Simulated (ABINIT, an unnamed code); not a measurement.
# BN (Qingsongite): G0W0 on several meshes in ABINIT, part 2 of 2

Aim: the GW shift of BN (Qingsongite) against the k mesh.

ABINIT 10.8.3.22 (patched build); LDA and many-body steps on it, plane waves. Known limits of the many-body steps: not at the basis limit; coarse k mesh.

So far. Step 4 (6×6×6): The gap on the mesh goes from 4.42 eV to 6.10 eV, a correction of +1.68 eV. Step 5 (Empty states on the mesh, 4×4×4 mesh, 38 bands): On this mesh the gap is 4.420 eV.

### Step 7. 4×4×4

This step: G0W0 on LDA, plane waves, norm-conserving pseudopotentials.

Contents of run.abi:

```
acell 3*1.0 Angstrom
rprim 
  -0.000000000000 1.807500000000 1.807500000000
  1.807500000000 0.000000000000 1.807500000000
  1.807500000000 1.807500000000 -0.000000000000
ntypat 2
znucl 5 7
natom 2
typat 1 2
xred 
  0.000000000000 0.000000000000 0.000000000000
  0.250000000000 0.250000000000 0.250000000000
pp_dirpath "pseudos"
pseudos "B.upf, N.upf"
ecut 36
ngkpt 4 4 4
nshiftk 1
shiftk 0 0 0
kptopt 1
chksymbreak 0
istwfk *1
occopt 1
irdwfk 1
optdriver 4
nband 34
gwcalctyp 0
ecutsigx 36
symsigma 1
nkptgw 2
kptgw 
  0.0000000000 0.0000000000 0.0000000000
  0.5000000000 0.5000000000 0.0000000000
bdgw 
  2 7
  3 6
ecuteps 5.2
irdscr 1
ppmodel 1
indata_prefix "in"
outdata_prefix "out"
tmpdata_prefix "tmp"
```

Command:

```
abinit run.abi > log
```

Numbers of over 12 decimals in the logs are rounded to 6 here.

The log of the run:

```text
.Version 10.8.3.22 of ABINIT. v10.8.2 released Aug 2026.

 Symmetries : space group F-4 3 m (#216); Bravais cF (face-center cubic)
[... echo of the input left out ...]
== DATASET  1 ==================================================================
-   mpi_nproc: 1, omp_nthreads: -1 (-1 if OMP is not activated)

--- !DatasetInfo
iteration_state: {dtset: 1, }
dimensions: {natom: 2, nkpt: 8, mband: 34, nsppol: 1, nspinor: 1, nspden: 1, mpw: 869, }
cutoff_energies: {ecut:  36.0, pawecutdg:  -1.0, }
electrons: {nelect:   8.00000000E+00, charge:   0.00000000E+00, occopt:   1.00000000E+00, tsmear:   1.00000000E-02, }

 SIGMA: Calculation of the GW corrections

 Based on a program developped by R.W. Godby, V. Olevano, G. Onida, and L. Reining.
 Incorporated in ABINIT by V. Olevano, G.-M. Rignanese, and M. Torrent.
.Using double precision arithmetic ; gwpc =  8

[... cell and pseudopotentials left out ...]
--------------------------------------------------------------------------------

 ==== K-mesh for the wavefunctions ====
 Number of points in the irreducible wedge :     8
[... list of points left out ...]
 Together with 24 symmetry operations and time-reversal symmetry
 yields    64 points in the full Brillouin Zone.

 ==== Q-mesh for screening function ====
 Number of points in the irreducible wedge :     8
[... list of points left out ...]
 Together with 24 symmetry operations and time-reversal symmetry
 yields    64 points in the full Brillouin Zone.

 vcoul_init : cutoff-mode = AUXILIARY_FUNCTION
 q-points for optical limit:   1
     1)      0.000010    0.000020    0.000030
 setmesh: FFT mesh size selected  =    25x   25x   25
          total number of points  =        15625

 Number of electrons calculated from density =    8.0000; Expected =    8.0000
[...]
number of omega for Sigma on real axis              0
 max omega for Sigma on real axis  [eV]           0.00
 zcut for avoiding poles [eV]                     0.10

 EPSILON^-1 parameters (SCR file):
 dimension of the eps^-1 matrix on file             59
 dimension of the eps^-1 matrix used                59
 number of plane-waves for wavefunctions           869
 number of bands                                    34
 number of q-points in IBZ                           8
 number of frequencies                               2
 number of real frequencies                          1
 number of imag frequencies                          1

 matrix elements of self-energy operator (all in [eV])

 Perturbative Calculation

--- !SelfEnergy_ee
iteration_state: {dtset: 1, }
kpoint     : [   0.000,    0.000,    0.000, ]
spin       : 1
KS_gap     :    8.748
QP_gap     :   10.836
Delta_QP_KS:    2.088
data: !SigmaeeData |
     Band     E0 <VxcDFT>   SigX SigC(E0)      Z dSigC/dE  Sig(E)    E-E0       E
        2   8.006 -18.345 -22.132   3.052   0.828  -0.207 -18.953  -0.609   7.397
        3   8.006 -18.345 -22.132   3.052   0.828  -0.207 -18.953  -0.609   7.397
        4   8.006 -18.345 -22.132   3.052   0.828  -0.207 -18.953  -0.609   7.397
[...]
--- !SelfEnergy_ee
iteration_state: {dtset: 1, }
kpoint     : [   0.500,    0.500,    0.000, ]
spin       : 1
KS_gap     :    9.351
QP_gap     :   11.427
Delta_QP_KS:    2.077
data: !SigmaeeData |
     Band     E0 <VxcDFT>   SigX SigC(E0)      Z dSigC/dE  Sig(E)    E-E0       E
[...]
5  12.426 -12.855  -7.263  -4.396   0.853  -0.172 -11.834   1.020  13.446
        6  17.261 -12.878  -6.630  -4.916   0.851  -0.175 -11.745   1.134  18.394

== END DATASET(S) ==============================================================
================================================================================

 -outvars: echo values of variables after computation  --------
           etotal      0.0000000000E+00
            nband          34
             nkpt           8
          spgroup         216
 [... the other variables as echoed above ...]

 Calculation completed.
```

Numbers from this step:

```
G0W0 gap on the points computed              : 6.049 eV
starting gap on the mesh                     : 4.420 eV
k of the valence top                         : 0, 0, 0
k of the conduction bottom                   : 0.5, 0.5, 0
Z at the valence top                         : 0.828
Z at the conduction bottom                   : 0.853
least direct G0W0 gap on the computed points : 10.84 eV
```

Against G0W0 in ABINIT (6×6×6 mesh, 34 bands, screening to 141.5 eV, Godby-Needs plasmon pole), the gap moves by −0.047 eV.

### Step 8. Empty states on the mesh, 8×8×8 mesh, 38 bands

This step: DFT, LDA, plane waves, norm-conserving pseudopotentials.

Changes to run.abi since step 7:

```diff
@@ -15,3 +15,3 @@
 ecut 36
-ngkpt 4 4 4
+ngkpt 8 8 8
 nshiftk 1
@@ -20,20 +20,10 @@
 chksymbreak 0
+iscf -2
+irdden 1
 istwfk *1
-occopt 1
-irdwfk 1
-optdriver 4
-nband 34
-gwcalctyp 0
-ecutsigx 36
-symsigma 1
-nkptgw 2
-kptgw 
-  0.0000000000 0.0000000000 0.0000000000
-  0.5000000000 0.5000000000 0.0000000000
-bdgw 
-  2 7
-  3 6
-ecuteps 5.2
-irdscr 1
-ppmodel 1
+nband 38
+nbdbuf 4
+tolwfr 1e-09
+nstep 60
+prtvol 0
 indata_prefix "in"
```

Command:

```
abinit run.abi > log
```

The log of the run:

```text
.Version 10.8.3.22 of ABINIT. v10.8.2 released Aug 2026.

 Symmetries : space group F-4 3 m (#216); Bravais cF (face-center cubic)
[... echo of the input left out ...]
== DATASET  1 ==================================================================
-   mpi_nproc: 1, omp_nthreads: -1 (-1 if OMP is not activated)

--- !DatasetInfo
iteration_state: {dtset: 1, }
dimensions: {natom: 2, nkpt: 29, mband: 38, nsppol: 1, nspinor: 1, nspden: 1, mpw: 869, }
cutoff_energies: {ecut:  36.0, pawecutdg:  -1.0, }
[...]
2.00937    2.00937    2.81768    2.81768    2.81768    2.96406    2.96406    3.03607
   3.03607    3.03607    3.18396    3.18396    3.18396    3.43385    3.92711    3.92711
   3.92711    4.12338    4.12338    4.14477    4.14477    4.14477
 prteigrs : prtvol=0 or 1, do not print more k-points.

== END DATASET(S) ==============================================================
================================================================================

 -outvars: echo values of variables after computation  --------
            nband          38
             nkpt          29
          spgroup         216
 [... the other variables as echoed above ...]

 Calculation completed.
```

This step gave:

| Property | Result |
| --- | --- |
| gap | 4.420 eV |
| k of the valence top | 0, 0, 0 |
| k of the conduction bottom | 0.5, 0.5, 0 |
| least direct gap | 8.748 eV |
| k points computed | 29 |
| lowest point of the top converged band, above the valence top | 88.6161 eV |

On this mesh the gap is 4.420 eV.

### Step 9. Screening, 8×8×8 mesh, 34 bands, screening to 141.5 eV

This step: RPA screening on LDA, plane waves, norm-conserving pseudopotentials.

Changes to run.abi since step 8:

```diff
@@ -20,10 +20,11 @@
 chksymbreak 0
-iscf -2
-irdden 1
 istwfk *1
-nband 38
-nbdbuf 4
-tolwfr 1e-09
-nstep 60
-prtvol 0
+occopt 1
+irdwfk 1
+optdriver 3
+nband 34
+ecuteps 5.2
+inclvkb 2
+awtr 1
+symchi 1
 indata_prefix "in"
```

Command:

```
abinit run.abi > log
```

The log of the run:

```text
.Version 10.8.3.22 of ABINIT. v10.8.2 released Aug 2026.

 Symmetries : space group F-4 3 m (#216); Bravais cF (face-center cubic)
[... echo of the input left out ...]
== DATASET  1 ==================================================================
-   mpi_nproc: 1, omp_nthreads: -1 (-1 if OMP is not activated)

--- !DatasetInfo
iteration_state: {dtset: 1, }
dimensions: {natom: 2, nkpt: 29, mband: 34, nsppol: 1, nspinor: 1, nspden: 1, mpw: 869, }
cutoff_energies: {ecut:  36.0, pawecutdg:  -1.0, }
[...]
--------------------------------------------------------------------------------
[... chi0 elements left out ...]
 For q-point:  0.000010 0.000020 0.000030
  dielectric constant =   4.3630
  dielectric constant without local fields =   4.7047

  Average fulfillment of the sum rule on Im[epsilon] for q-point    1 :     69.96  [%]
[... wings left out ...]
  q-point number  2        q = ( 0.125000, 0.000000, 0.000000) [r.l.u.]
--------------------------------------------------------------------------------
[... chi0 elements left out ...]
  Average fulfillment of the sum rule on Im[epsilon] for q-point    2 :     92.09  [%]

 [... 27 further q-points ...]
```

This step gave:

| Property | Result |
| --- | --- |
| ε∞ with local fields, on this mesh, along the program's q direction | 4.363 |
| the same without local fields | 4.705 |
| plasma frequency | 30.56 eV |
| plane waves in the screening matrix | 59 |

### Step 10. 8×8×8

This step: G0W0 on LDA, plane waves, norm-conserving pseudopotentials.

Changes to run.abi since step 9:

```diff
@@ -23,8 +23,17 @@
 irdwfk 1
-optdriver 3
+optdriver 4
 nband 34
+gwcalctyp 0
+ecutsigx 36
+symsigma 1
+nkptgw 2
+kptgw 
+  0.0000000000 0.0000000000 0.0000000000
+  0.5000000000 0.5000000000 0.0000000000
+bdgw 
+  2 7
+  3 6
 ecuteps 5.2
-inclvkb 2
-awtr 1
-symchi 1
+irdscr 1
+ppmodel 1
 indata_prefix "in"
```

Command:

```
abinit run.abi > log
```

The log of the run:

```text
.Version 10.8.3.22 of ABINIT. v10.8.2 released Aug 2026.

 Symmetries : space group F-4 3 m (#216); Bravais cF (face-center cubic)
[... echo of the input left out ...]
== DATASET  1 ==================================================================
-   mpi_nproc: 1, omp_nthreads: -1 (-1 if OMP is not activated)

--- !DatasetInfo
iteration_state: {dtset: 1, }
dimensions: {natom: 2, nkpt: 29, mband: 34, nsppol: 1, nspinor: 1, nspden: 1, mpw: 869, }
cutoff_energies: {ecut:  36.0, pawecutdg:  -1.0, }
[...]
Band     E0 <VxcDFT>   SigX SigC(E0)      Z dSigC/dE  Sig(E)    E-E0       E
[...]
5  12.426 -12.867  -7.462  -4.244   0.855  -0.170 -11.874   0.993  13.419
        6  17.261 -12.888  -6.751  -4.828   0.851  -0.175 -11.773   1.114  18.375

== END DATASET(S) ==============================================================
================================================================================

 -outvars: echo values of variables after computation  --------
           etotal      0.0000000000E+00
            nband          34
             nkpt          29
          spgroup         216
 [... the other variables as echoed above ...]

 Calculation completed.
```

Numbers from this step:

- G0W0 gap on the points computed: 6.096 eV
- starting gap on the mesh: 4.420 eV
- k of the valence top: 0, 0, 0
- k of the conduction bottom: 0.5, 0.5, 0
- least direct G0W0 gap on the computed points: 10.88 eV

Against G0W0 in ABINIT (6×6×6 mesh, 34 bands, screening to 141.5 eV, Godby-Needs plasmon pole), the gap moves by +0.000 eV.

### Step 11. The runs together

```csv
run,mesh,bands,screening cutoff (eV),DFT gap (eV),gap on the mesh (eV),direct (eV),ε∞ used
6×6×6,6×6×6,34,141.5,4.420,6.096,10.880,4.44
4×4×4,4×4×4,34,141.5,4.420,6.049,10.836,4.94
8×8×8,8×8×8,34,141.5,4.420,6.096,10.878,4.36
```

### Step 12. What came out

```
6×6×6        : 6.096 eV
4×4×4        : 6.049 eV
8×8×8        : 6.096 eV
known limits : not at the basis limit; coarse k mesh
```

4×4×4: −0.047 eV against 6×6×6. 8×8×8: no change against 6×6×6. Bands and cutoff are finite, so the gap is not at the basis limit. The miss can reach some tenths of an eV and take either sign; the mesh is an error of its own. In the G0W0 runs levels were corrected at 2 k points alone, so a gap called «on the mesh» is the least over those, and an edge elsewhere would be missed. The 6×6×6 mesh is coarse for this cell, which bears on the long-range parts of exchange and screening.

[Paths, hosts, dates, memory and timing lines, banners, echoed tables and standing remarks are left out of the program output.]

[Logs are printed without paths, hosts, clocks, repeated set-up lines and the standing remarks that a program may print on its own settings, such as how far it seeks lower states.]

[Runs of the session that timed out or met a known fault of the program may be left out.]

[Hosts, paths, dates, database ids (printed as entryN), source tags and the programs' standing remarks are cut or masked in the printed files.]

[G0W0 gaps are taken among the corrected bands and points alone; a level outside them can change the order at an edge.]

[Where the unnamed code stands beside ABINIT at settings called matched, ABINIT's density can come from a denser mesh and the files from another edition; pairs whose starting gaps differed by over 0.03 eV were left out, so agreement reads better than it is.]
